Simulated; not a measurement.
# The self-interstitial Al_i (4-fold void) in AlN (F-43m) at charge 0

How does the lattice of AlN (F-43m) respond to Al_i (4-fold void) at charge 0, and which states lie at the filling edge? The model is a cell of 54 host atoms with 1 Al put in.

Calculated with an electronic-structure code; plane-wave PAW DFT, r2SCAN; relaxation and single points of a defect supercell.

**1. Set-up**

The cell holds 55 atoms: 28 Al and 27 N. Cell: a = 9.269 Å, b = 9.269 Å, c = 9.269 Å, α = 60.0°, β = 60.0°, γ = 60.0°. It derives from AlN (space group F-43m). Nearest the centre at fractional (0.250, 0.917, 0.250): Al55 at 0.00 Å, Al21 at 1.89 Å, Al19 at 1.89 Å, Al3 at 1.89 Å, Al33 at 1.89 Å, N20 at 2.18 Å, N4 at 2.18 Å, N2 at 2.18 Å.

Coordinates:

```xyz
55
Lattice="0.0000 6.5542 6.5542 6.5542 0.0000 6.5542 6.5542 6.5542 0.0000" Properties=species:S:1:pos:R:3 pbc="T T T"
Al    0.0000    0.0000    0.0000
N     1.0924    1.0924    1.0924
Al    2.1847    2.1847    0.0000
N     3.2771    3.2771    1.0924
Al    4.3695    4.3695    0.0000
N     5.4618    5.4618    1.0924
Al    2.1847    0.0000    2.1847
N     3.2771    1.0924    3.2771
Al    4.3695    2.1847    2.1847
N     5.4618    3.2771    3.2771
Al    6.5542    4.3695    2.1847
N     7.6466    5.4618    3.2771
Al    4.3695    0.0000    4.3695
N     5.4618    1.0924    5.4618
Al    6.5542    2.1847    4.3695
N     7.6466    3.2771    5.4618
Al    8.7389    4.3695    4.3695
N     9.8313    5.4618    5.4618
Al    0.0000    2.1847    2.1847
N     1.0924    3.2771    3.2771
Al    2.1847    4.3695    2.1847
N     3.2771    5.4618    3.2771
Al    4.3695    6.5542    2.1847
N     5.4618    7.6466    3.2771
Al    2.1847    2.1847    4.3695
N     3.2771    3.2771    5.4618
Al    4.3695    4.3695    4.3695
N     5.4618    5.4618    5.4618
Al    6.5542    6.5542    4.3695
N     7.6466    7.6466    5.4618
Al    4.3695    2.1847    6.5542
N     5.4618    3.2771    7.6466
Al    6.5542    4.3695    6.5542
N     7.6466    5.4618    7.6466
Al    8.7389    6.5542    6.5542
N     9.8313    7.6466    7.6466
Al    0.0000    4.3695    4.3695
N     1.0924    5.4618    5.4618
Al    2.1847    6.5542    4.3695
N     3.2771    7.6466    5.4618
Al    4.3695    8.7389    4.3695
N     5.4618    9.8313    5.4618
Al    2.1847    4.3695    6.5542
N     3.2771    5.4618    7.6466
Al    4.3695    6.5542    6.5542
N     5.4618    7.6466    7.6466
Al    6.5542    8.7389    6.5542
N     7.6466    9.8313    7.6466
Al    4.3695    4.3695    8.7389
N     5.4618    5.4618    9.8313
Al    6.5542    6.5542    8.7389
N     7.6466    7.6466    9.8313
Al    8.7389    8.7389    8.7389
N     9.8313    9.8313    9.8313
Al    7.6466    3.2771    7.6466
```

The host's dielectric constants go in as inputs: 4.64 for the electrons alone, 8.51 with the ions, computed on the host (DFPT, PBEsol, on the r2SCAN cell), and a cell off the functional's own equilibrium shifts the ionic part.

The cell's shortest repeat is 9.3 Å.

The run is spin-polarised, with the moment locked to 1 μB.

**2. Geometry, r2SCAN**

Random displacements of about 0.05 Å break the site symmetry at the start, so that the relaxation can reach a distorted minimum if there is one. Forces are taken at one point at (¼, ¼, ¼). The electron count is odd, so at least one spin is unpaired; this run locks the moment at 1 μB.

q0_M1.relax/input.yaml reads:

```yaml
crystal:
  lattice:
    - [0.0, 2.18472995, 2.18472995]
    - [2.18472995, 0.0, 2.18472995]
    - [2.18472995, 2.18472995, 0.0]
  atoms:
    - { symbol: Al, position: [0.0, 0.0, 0.0] }
    - { symbol: "N", position: [0.25, 0.25, 0.25] }
  supercell: [3, 3, 3]
  defects: [{ interstitial: { symbol: Al, position: [0.25, 0.916667, 0.25] } }]
basis:
  ecutwfc: 500
  xc_grid: 2
hamiltonian:
  xc: r2scan
  pseudopotentials: { kind: paw, paw: { folder: soft_1 } }
kpoints:
  mp_grid: { grid: [1, 1, 1], shift: [0.25, 0.25, 0.25] }
magnetization:
  spin_polarized: true
  initial_magnetization: 1
  spin_locking: { lock_magnetization: hard }
scf:
  occupations: { method: fixed }
  max_iter: 100
output:
  forces: true
  charged_corrections: { epsilon: 4.64, static_epsilon: 8.51 }
relax:
  f_tol: 0.02
  max_steps: 80
  random_displacement: { amplitude: 0.05, seed: 7514 }
checkpoint:
  write: "../q0_M1.relax.run"
  compress: false
  write_wavefunctions: true
  write_every: 100000
```

Run with:

```
$ dft run input.yaml --threads 4 --pin off --max-ram 7536MiB --backend cpu --events-out ev --progress --plain --runs-dir out
```

Numbers of over 12 decimals in the logs are rounded to 6 here.

Output:

```text
[... repeated set-up lines and file paths are left out, and long positions are rounded to six places ...]
Warning: This run holds its total moment fixed (magnetization.spin_locking.lock_magnetization: hard) and mixes its density by anderson or broyden (scf.mixing.algorithm, typed or taken by auto). [...]
Engine: dft, aarch64-unknown-linux-gnu
Pseudopotentials: kind: paw
Pseudopotential: Al, paw, valence charge 3, recommended cutoff 500 eV (meta_gga), soft_1/Al.paw
Pseudopotential: N, paw, valence charge 5, recommended cutoff 500 eV (meta_gga), soft_1/N.paw
Functional definition: r2SCAN
  parameter k0 = 0.174
  parameter k1 = 0.065
  parameter a1 = 4.9479
  exchange = r2scan_x(k0 = k0, k1 = k1, a1 = a1)
  correlation = r2scan_c
Crystal: 55 atoms, lattice volume = 563.102 Å³
Basis set: ecut = 500 eV, 14331 PW (Γ), exchange–correlation on 144×144×144 points (8 copies of the dense FFT grid, shifted against one another)
Bands: 165, of which v1, the nominal top of the filled ones, is band 110 counted from 1 (109 counted from 0)
Symmetry: 1 space group operations
k-points: 1
Non-local potential: Al, projectors of the file, l = 0: 2, l = 1: 2, l = 2: 1
Non-local potential: N, projectors of the file, l = 0: 2, l = 1: 2, l = 2: 1
PAW form: soft (Blöchl's): semilocal exchange-correlation on the pseudo side does not see the compensation charge
PAW frozen core: Al, regenerated for the run's functional (the file was generated under x = pbe(κ = 0.804, μ = 0.219515), c = pbe(β = 0.066725))
PAW frozen core: N, regenerated for the run's functional (the file was generated under x = pbe(κ = 0.804, μ = 0.219515), c = pbe(β = 0.066725))
PAW one-centre angular grid: Al, 302 points (default); XC on 160 Gauss nodes
PAW one-centre angular grid: N, 302 points (default); XC on 160 Gauss nodes
Initial density: superposition of atomic densities (chi_scale 0.1, normalization cell, long waves kept (reshape's long-wave potential 0.12 eV rms))
Starting moments: Σ|m| = 1 μB on 55 of 55 sites
Initial wavefunctions: pseudopotential atomic-orbital guess
Functional: x = r2scan, c = r2scan; τ floored in thin density (d = 2e-4 eV/Å³)
SCF iter   1: F=—  HF=-25612.390111 eV  |F-HF|=—  |Δ(HF+E_count)|=         —  Δρ=6.70e-2 (↑6.66e-2 ↓6.70e-2)  dr2=1.27e2  dr2_τ=3.66e0  dr2_m=1.36e-2  M=1.000 μB ∫|m|=1.001 μB  β_m=1.20  ethr=3.10e-3  ⟨swp⟩=4.0  Hψ=1138  notcnv=0  defer=106
preconditioner: auto → Resta (q_TF=auto, 2.331 Å⁻¹)  ε∞=3.3  [insulator: Δε(μ)=0.225 eV  Ē_g=15.171 eV  n_scr=112 (ndim 8)  ℏωp=23.2 eV  f_vac=0.000  ε∞_Penn≈3.3]
spin=Collinear: Resta preconditioning applied to the charge; magnetization (m = ρ↑ − ρ↓) channel mixes plain (no charge-response kernel on spin).
SCF iter   2: F=—  HF=-25587.762155 eV  |F-HF|=—  |Δ(HF+E_count)|=    2.46e1  Δρ=3.49e-2 (↑3.49e-2 ↓3.49e-2)  dr2=3.55e1  dr2_τ=2.77e-1  dr2_m=4.52e-3  M=1.000 μB ∫|m|=1.077 μB  β_m=1.20  ethr=3.10e-3  ⟨swp⟩=3.0  Hψ=583  notcnv=0  defer=106  κ⁻¹=1.0e0(r=1)
SCF iter   3: F=—  HF=-25583.573874 eV  |F-HF|=—  |Δ(HF+E_count)|=    4.19e0  Δρ=1.77e-2 (↑1.77e-2 ↓1.76e-2)  dr2=4.33e0  dr2_τ=4.75e-2  dr2_m=1.42e-2  M=1.000 μB ∫|m|=1.225 μB  β_m=1.20  ethr=3.10e-3  ⟨swp⟩=3.0  Hψ=701  notcnv=0  defer=104  κ⁻¹=7.0e-2(r=2)
SCF iter   4: F=—  HF=-25584.123575 eV  |F-HF|=—  |Δ(HF+E_count)|=   5.50e-1  Δρ=1.18e-2 (↑1.18e-2 ↓1.18e-2)  dr2=1.58e0  dr2_τ=2.28e-2  dr2_m=2.52e-3  M=1.000 μB ∫|m|=1.270 μB  β_m=1.20  ethr=1.98e-3  ⟨swp⟩=2.0  Hψ=241  notcnv=0  defer=106  κ⁻¹=6.8e-3(r=3)
SCF iter   5: F=—  HF=-25584.268884 eV  |F-HF|=—  |Δ(HF+E_count)|=   1.45e-1  Δρ=2.26e-3 (↑2.26e-3 ↓2.26e-3)  dr2=1.14e-1  dr2_τ=1.17e-3  dr2_m=2.86e-3  M=1.000 μB ∫|m|=1.296 μB  β_m=1.20  ethr=7.22e-4  ⟨swp⟩=2.5  Hψ=464  notcnv=0  defer=106  κ⁻¹=5.5e-4(r=4)
SCF iter   6: F=—  HF=-25584.305015 eV  |F-HF|=—  |Δ(HF+E_count)|=   3.61e-2  Δρ=1.18e-3 (↑1.18e-3 ↓1.09e-3)  dr2=4.38e-2  dr2_τ=2.27e-4  dr2_m=2.38e-4  M=1.000 μB ∫|m|=1.221 μB  β_m=1.20  ethr=5.21e-5  ⟨swp⟩=3.0  Hψ=516  notcnv=0  defer=107  κ⁻¹=1.8e-4(r=5)
SCF iter   7: F=—  HF=-25584.309368 eV  |F-HF|=—  |Δ(HF+E_count)|=   4.35e-3  Δρ=6.75e-4 (↑6.14e-4 ↓6.75e-4)  dr2=1.35e-2  dr2_τ=5.88e-5  dr2_m=9.13e-5  M=1.000 μB ∫|m|=1.221 μB  β_m=1.20  ethr=2.00e-5  ⟨swp⟩=3.0  Hψ=405  notcnv=0  defer=107  κ⁻¹=7.3e-5(r=6)
SCF iter   8: F=—  HF=-25584.311914 eV  |F-HF|=—  |Δ(HF+E_count)|=   2.55e-3  Δρ=2.64e-4 (↑2.35e-4 ↓2.64e-4)  dr2=1.78e-3  dr2_τ=8.71e-6  dr2_m=5.02e-5  M=1.000 μB ∫|m|=1.230 μB  β_m=1.20  ethr=6.17e-6  ⟨swp⟩=2.5  Hψ=403  notcnv=0  defer=107  κ⁻¹=1.6e-5(r=7)
SCF iter   9: F=—  HF=-25584.312234 eV  |F-HF|=—  |Δ(HF+E_count)|=   3.20e-4  Δρ=1.43e-4 (↑1.43e-4 ↓1.37e-4)  dr2=6.36e-4  dr2_τ=2.41e-6  dr2_m=9.63e-6  M=1.000 μB ∫|m|=1.233 μB  β_m=1.20  ethr=8.12e-7  ⟨swp⟩=2.0  Hψ=499  notcnv=0  defer=107  κ⁻¹=3.9e-6(r=8)
SCF iter  10: F=—  HF=-25584.312308 eV  |F-HF|=—  |Δ(HF+E_count)|=   7.44e-5  Δρ=8.03e-5 (↑7.90e-5 ↓8.03e-5)  dr2=1.67e-4  dr2_τ=7.65e-7  dr2_m=2.89e-6  M=1.000 μB ∫|m|=1.233 μB  β_m=1.20  ethr=2.90e-7  ⟨swp⟩=2.5  Hψ=455  notcnv=0  defer=107  κ⁻¹=2.8e-6(r=8)
SCF iter  11: F=—  HF=-25584.312361 eV  |F-HF|=—  |Δ(HF+E_count)|=   5.25e-5  Δρ=3.64e-5 (↑3.64e-5 ↓3.45e-5)  dr2=3.22e-5  dr2_τ=1.58e-7  dr2_m=9.16e-7  M=1.000 μB ∫|m|=1.234 μB  β_m=1.20  ethr=7.65e-8  ⟨swp⟩=2.0  Hψ=421  notcnv=0  defer=107  κ⁻¹=1.1e-5(r=8)
SCF iter  12: F=—  HF=-25584.312377 eV  |F-HF|=—  |Δ(HF+E_count)|=   1.58e-5  Δρ=1.87e-5 (↑1.87e-5 ↓1.82e-5)  dr2=7.70e-6  dr2_τ=6.36e-8  dr2_m=1.82e-7  M=1.000 μB ∫|m|=1.235 μB  β_m=1.20  ethr=4.57e-9  ⟨swp⟩=4.5  Hψ=942  notcnv=0  κ⁻¹=3.8e-6(r=8)
SCF iter  13: F=—  HF=-25584.312379 eV  |F-HF|=—  |Δ(HF+E_count)|=   2.83e-6  Δρ=1.09e-5 (↑1.09e-5 ↓1.06e-5)  dr2=1.89e-6  dr2_τ=2.48e-8  dr2_m=3.88e-8  M=1.000 μB ∫|m|=1.235 μB  β_m=1.20  ethr=3.52e-9  ⟨swp⟩=4.0  Hψ=779  notcnv=0  κ⁻¹=2.0e-5(r=8)
SCF iter  14: F=-25584.312380 eV  HF=-25584.312380 eV  |F-HF|=6.53e-8  |Δ(HF+E_count)|=   5.82e-7  Δρ=5.83e-6 (↑5.83e-6 ↓5.49e-6)  dr2=4.38e-7  dr2_τ=6.59e-9  dr2_m=1.01e-8  M=1.000 μB ∫|m|=1.235 μB  ethr=8.63e-10  ⟨swp⟩=3.0  Hψ=722  notcnv=0
SCF 1 converged in 14 iterations: F = -25584.312380 eV  dr2 = 4.38e-7
  greatest PAW one-centre occupation: 0.819 electrons in one spin orbital (limit 2), on the Al atom at site 54 (counted from 0), in its partial waves of l = 0
relax step   1: F+E_penalty+E_count = -25584.31238012 eV  Δ(F+E_penalty+E_count) = +0.000e0 eV  max|allowed force component| = 8.381e0 eV/Å  Δτ_max = 0.0000 Å  (14 SCF iters, dr2 threshold 1.00e-5 eV, accepted)
[... the SCF cycles and remarks between the steps are left out from here to the last step ...]
[...]
relax step  12: F+E_penalty+E_count = -25594.85925430 eV  Δ(F+E_penalty+E_count) = -9.003e-3 eV  max|allowed force component| = 1.036e-1 eV/Å  Δτ_max = 0.0206 Å  (7 SCF iters, dr2 threshold 1.19e-5 eV, accepted)
relax step  13: F+E_penalty+E_count = -25594.86192999 eV  Δ(F+E_penalty+E_count) = -2.676e-3 eV  max|allowed force component| = 6.540e-2 eV/Å  Δτ_max = 0.0112 Å  (7 SCF iters, dr2 threshold 2.98e-6 eV, accepted)
relax step  14: F+E_penalty+E_count = -25594.86388939 eV  Δ(F+E_penalty+E_count) = -1.959e-3 eV  max|allowed force component| = 5.046e-2 eV/Å  Δτ_max = 0.0197 Å  (7 SCF iters, dr2 threshold 1.19e-6 eV, accepted)
relax step  15: F+E_penalty+E_count = -25594.86489614 eV  Δ(F+E_penalty+E_count) = -1.007e-3 eV  max|allowed force component| = 2.330e-2 eV/Å  Δτ_max = 0.0127 Å  (7 SCF iters, dr2 threshold 1.01e-6 eV, accepted)
SCF iter   1: F=—  HF=-25594.865417 eV  |F-HF|=—  |Δ(HF+E_count)|=         —  Δρ=1.14e-4 (↑1.13e-4 ↓1.14e-4)  dr2=2.79e-4  dr2_τ=1.88e-4  dr2_m=3.68e-6  M=1.000 μB ∫|m|=1.113 μB  β_m=1.20  ethr=1.19e-6  ⟨swp⟩=5.0  Hψ=655  notcnv=0  defer=107
SCF iter   2: F=—  HF=-25594.865395 eV  |F-HF|=—  |Δ(HF+E_count)|=   2.21e-5  Δρ=8.10e-5 (↑7.93e-5 ↓8.10e-5)  dr2=1.38e-4  dr2_τ=5.80e-7  dr2_m=1.69e-7  M=1.000 μB ∫|m|=1.113 μB  β_m=1.20  ethr=1.27e-7  ⟨swp⟩=2.0  Hψ=430  notcnv=0  defer=103  κ⁻¹=1.0e0(r=1)
SCF iter   3: F=—  HF=-25594.865378 eV  |F-HF|=—  |Δ(HF+E_count)|=   1.66e-5  Δρ=4.34e-5 (↑4.34e-5 ↓4.28e-5)  dr2=3.55e-5  dr2_τ=1.97e-7  dr2_m=4.92e-8  M=1.000 μB ∫|m|=1.113 μB  β_m=1.20  ethr=6.28e-8  ⟨swp⟩=2.5  Hψ=405  notcnv=0  defer=102  κ⁻¹=1.5e-1(r=2)
SCF iter   4: F=—  HF=-25594.865141 eV  |F-HF|=—  |Δ(HF+E_count)|=   2.37e-4  Δρ=1.81e-5 (↑1.74e-5 ↓1.81e-5)  dr2=5.34e-6  dr2_τ=4.88e-8  dr2_m=2.97e-8  M=1.000 μB ∫|m|=1.113 μB  β_m=1.20  ethr=1.62e-8  ⟨swp⟩=2.0  Hψ=392  notcnv=0  defer=102  κ⁻¹=8.9e-3(r=3)
SCF iter   5: F=—  HF=-25594.865142 eV  |F-HF|=—  |Δ(HF+E_count)|=   6.48e-7  Δρ=5.89e-6 (↑5.73e-6 ↓5.89e-6)  dr2=5.44e-7  dr2_τ=4.58e-9  dr2_m=7.33e-9  M=1.000 μB ∫|m|=1.113 μB  β_m=1.20  ethr=2.44e-9  ⟨swp⟩=2.0  Hψ=447  notcnv=0  defer=102  κ⁻¹=7.5e-4(r=4)
SCF iter   6: F=—  HF=-25594.865142 eV  |F-HF|=—  |Δ(HF+E_count)|=   1.15e-7  Δρ=3.27e-6 (↑3.15e-6 ↓3.27e-6)  dr2=1.60e-7  dr2_τ=1.39e-9  dr2_m=2.36e-9  M=1.000 μB ∫|m|=1.113 μB  β_m=1.20  ethr=2.49e-10  ⟨swp⟩=2.0  Hψ=392  notcnv=0  defer=102  κ⁻¹=4.0e-4(r=5)
SCF iter   7: F=—  HF=-25594.865142 eV  |F-HF|=—  |Δ(HF+E_count)|=   5.56e-8  Δρ=1.04e-6 (↑1.01e-6 ↓1.04e-6)  dr2=1.30e-8  dr2_τ=2.03e-10  dr2_m=5.14e-10  M=1.000 μB ∫|m|=1.113 μB  β_m=1.20  ethr=4.57e-11  ⟨swp⟩=3.0  Hψ=776  notcnv=0  κ⁻¹=4.5e-5(r=6)
SCF iter   8: F=-25594.865142 eV  HF=-25594.865142 eV  |F-HF|=1.43e-9  |Δ(HF+E_count)|=   9.46e-9  Δρ=5.11e-7 (↑5.11e-7 ↓5.07e-7)  dr2=3.16e-9  dr2_τ=3.81e-11  dr2_m=1.36e-11  M=1.000 μB ∫|m|=1.113 μB  ethr=5.93e-12  ⟨swp⟩=3.0  Hψ=721  notcnv=0
SCF 16 converged in 8 iterations: F = -25594.865142 eV  dr2 = 3.16e-9
relax step  16: F+E_penalty+E_count = -25594.86514192 eV  Δ(F+E_penalty+E_count) = -2.458e-4 eV  max|allowed force component| = 1.541e-2 eV/Å  Δτ_max = 0.0067 Å  (8 SCF iters, accepted)
NSCF: frozen V_eff on 1 k-points
the band table was solved once a step of the walk had ended and its energy, with any forces and stress, was formed, with the checks that follow a solve (1937 applications of the Hamiltonian). They found nothing against the state; [...]
iter 1 solved again at ethr=1.44e-12 eV; its pass at ethr=3.10e-3 eV (dr2=3.16e-9 eV) is discarded
SCF iter   1: F=—  HF=-25594.865142 eV  |F-HF|=—  |Δ(HF+E_count)|=         —  Δρ=5.11e-7 (↑5.11e-7 ↓5.07e-7)  dr2=3.16e-9  dr2_τ=3.81e-11  dr2_m=1.35e-11  M=1.000 μB ∫|m|=1.113 μB  β_m=1.20  ethr=1.44e-12  ⟨swp⟩=2.0  Hψ=1137  notcnv=0
SCF iter   2: F=-25594.865142 eV  HF=-25594.865142 eV  |F-HF|=9.46e-10  |Δ(HF+E_count)|=  8.00e-10  Δρ=3.76e-7 (↑3.76e-7 ↓3.75e-7)  dr2=1.73e-9  dr2_τ=1.97e-11  dr2_m=4.15e-13  M=1.000 μB ∫|m|=1.113 μB  ethr=1.44e-12  ⟨swp⟩=2.0  Hψ=503  notcnv=0
SCF 17 converged in 2 iterations: F = -25594.865142 eV  dr2 = 1.73e-9
NSCF: frozen V_eff on 1 k-points
the band table was solved once a step of the walk had ended and its energy, with any forces and stress, was formed, with the checks that follow a solve (1270 applications of the Hamiltonian). They found nothing against the state; [...]
SCF converged after 2 iterations
Stability not checked: this state was not tested for a lower state beside it, because the mixer in use, unlike msr1, does not test its closes by its own steps (another_mixer; see scf.mixing.algorithm and scf.lower_state_search)
Magnetization: 1.0000 μB (110.0000 up, 109.0000 down)
Absolute magnetization: 1.1198 μB (∫|ρ↑−ρ↓|, with the PAW one-centre terms)
Spin contamination: 0.0061 ħ² per cell (⟨S²⟩ above its minimum at these occupations)
Per-site moments (μB) at R_I (Å): [(0.0015317, 0.771784), (0.022145, 0.789185), (0.00709489, 0.761115), [... 52 left out ...]
Free energy (F): -25594.865142 eV
Harris-Foulkes:  -25594.865142 eV  (|F-HF|=9.46e-10)
Internal energy: -25594.865142 eV  (E = F + TS)
E sigma→0 (E₀):  -25594.865142 eV
Fermi energy:    10.514856 (↑ 10.514856, ↓ 10.136165) eV
--- Per-component energies (eV) ---
  E_band       = 377.784450
  E_kinetic    = 4320.291156
  E_local      = -5647.286964  (includes V_loc(G=0)·N_el)
  E_nonlocal   = 1193.783984
  E_hartree    = 2119.360491
  E_xc         = -2644.425940
  E_vxc        = -3226.926370  (∫ρ·V_xc dr)
  E_paw        = -16814.057488  (= ΣΔE_a)
  E_vpaw       = -672.374016  (= ΣTr[D̂ρ^β])
  E_aug_tail   = 0.000025  (compensation charges beyond the density's cutoff)
  E_vtau       = 171.575624  (kinetic-family band-sum trace: ∫τ·v_τ [+ j·A + Jᵃ·Aᵃ] dr)
  E_ewald      = -8120.049129
  E_core_change = -2.481276  (= ΣΔE_core)
  E_smearing   = -0.000000  (= −TS)
  E_closure    = 0.000000  (closes the sum)
  Σ components = -25594.865142   (vs F -25594.865142, Δ=0.00e0)
--- Forces (eV/Å), atoms counted from 1 ---
  atom   1  Al     0.00101409     0.00028680    -0.00264998
  atom   2  N      0.00326083    -0.00378579     0.00388980
  atom   3  Al     0.00285610    -0.00188023    -0.00408698
  atom   4  N      0.00064852    -0.00129551     0.00045517
  [... 14 atoms left out ...]
  atom  19  Al    -0.00420318     0.01541226     0.00664303
  atom  20  N      0.00033625    -0.00004875    -0.00818652
  atom  21  Al    -0.00074687    -0.00001038     0.00743754
  [... 10 atoms left out ...]
  atom  32  N      0.00361311    -0.00525742     0.00067246
  atom  33  Al    -0.00145982    -0.00792762     0.00239035
  atom  34  N      0.00121073    -0.00396499    -0.00045853
  [... 20 atoms left out ...]
  atom  55  Al     0.00039135     0.00479586    -0.00309475
  max |Σ_I F_I| component: 1.21e-2 eV/Å
--- Band table (eV) ---
  k-point 0 ↑: bands = ["-8.9153", "-8.1939", "-7.9207", "-7.6930", [... 157 left out ...] "18.4942", "18.5921", "18.6398", "18.8257"]
  k-point 0 ↓: bands = ["-8.8690", "-8.1568", "-7.8945", "-7.6660", [... 157 left out ...] "18.5990", "18.6760", "18.7159", "18.9025"]
--- Relaxed structure (16 steps of the walk, 15 accepted, 0 SCFs on fresh bases) ---
  F+E_penalty+E_count = -25594.86514192 eV   max|allowed force component| = 1.541e-2 eV/Å
  atoms:
    - { symbol: Al, position: [0.001405, -0.003205, 0.003459] }
    - { symbol: N, position: [0.097141, 0.068320, 0.088553] }
    - { symbol: Al, position: [-0.001450, -0.003821, 0.347990] }
    - { symbol: N, position: [0.073670, 0.090299, 0.428636] }
    [... 14 atoms left out ...]
    - { symbol: Al, position: [0.304853, 0.133156, -0.076697] }
    - { symbol: N, position: [0.413418, 0.066008, 0.087213] }
    - { symbol: Al, position: [0.323503, -0.004911, 0.347463] }
    [... 10 atoms left out ...]
    - { symbol: N, position: [0.426046, 0.705623, 0.108343] }
    - { symbol: Al, position: [0.334823, 0.631493, 0.365372] }
    - { symbol: N, position: [0.417622, 0.742428, 0.423687] }
    [... 20 atoms left out ...]
    - { symbol: Al, position: [0.301166, 0.902393, 0.159013] }
```

Elapsed: 4.2 min, on 4 threads of Arm Neoverse V2, shared host; peak memory 1.8 GiB.

Step by step:

| step | energy less that of the first step (eV) | largest force component (eV/Å) |
| --- | --- | --- |
| 1 | 0.0000 | 8.3814 |
| 2 | -6.2716 | 3.2259 |
| 3 | -8.0766 | 1.5794 |
| 4 | -8.9328 | 1.2671 |
| 5 | -9.5341 | 1.5817 |
| 6 | -9.8754 | 0.9133 |
| 7 | -10.3275 | 0.5341 |
| 8 | -10.4398 | 0.5742 |
| 9 | -10.3850 | 0.7941 |
| 10 | -10.5215 | 0.3187 |
| 11 | -10.5379 | 0.1968 |
| 12 | -10.5469 | 0.1036 |
| 13 | -10.5495 | 0.0654 |
| 14 | -10.5515 | 0.0505 |
| 15 | -10.5525 | 0.0233 |
| 16 | -10.5528 | 0.0154 |

Relaxation step 9 was tried and not accepted.

The atoms that moved most (Å, from the sites as typed, ahead of the random displacement, the mean shift of all atoms taken out):

| atom | dx | dy | dz | length |
| --- | --- | --- | --- | --- |
| Al19 | 0.371 | -0.687 | 0.687 | 1.040 |
| Al55 | -0.689 | -0.259 | 0.242 | 0.775 |
| N32 | -0.126 | 0.228 | -0.229 | 0.347 |
| Al33 | -0.020 | 0.222 | -0.220 | 0.313 |
| N24 | -0.134 | -0.113 | 0.114 | 0.209 |
| N20 | -0.087 | 0.006 | -0.134 | 0.160 |
| Al25 | -0.004 | -0.158 | -0.022 | 0.160 |
| Al7 | -0.002 | 0.020 | 0.157 | 0.158 |

The largest force component ends at 0.0154 eV/Å, within the tolerance of 0.02 eV/Å. The energy fell by 10.55 eV, counted from the randomly displaced start.

Neighbours of Al55 at the end:

| atom | distance (Å) |
| --- | --- |
| N32 | 1.757 |
| N2 | 1.921 |
| N20 | 1.924 |
| Al19 | 2.162 |
| Al33 | 2.252 |
| Al3 | 2.421 |
| Al21 | 2.423 |
| N16 | 2.582 |
| N34 | 2.606 |

(Continued in part 2 of 2.)

[Logs are printed without paths, hosts, clocks, repeated set-up lines and the standing remarks that a program may print on its own settings, such as how far it seeks lower states.]

[Hosts, paths, dates, database ids (printed as entryN), source tags and the programs' standing remarks are cut or masked in the printed files.]

[A defect's name tells the site on which it was built; relaxed atoms can leave that site.]

[For some hosts the program warned that the k-mesh of the response run may be too coarse for force constants and the static dielectric constant; such warnings are not shown here.]
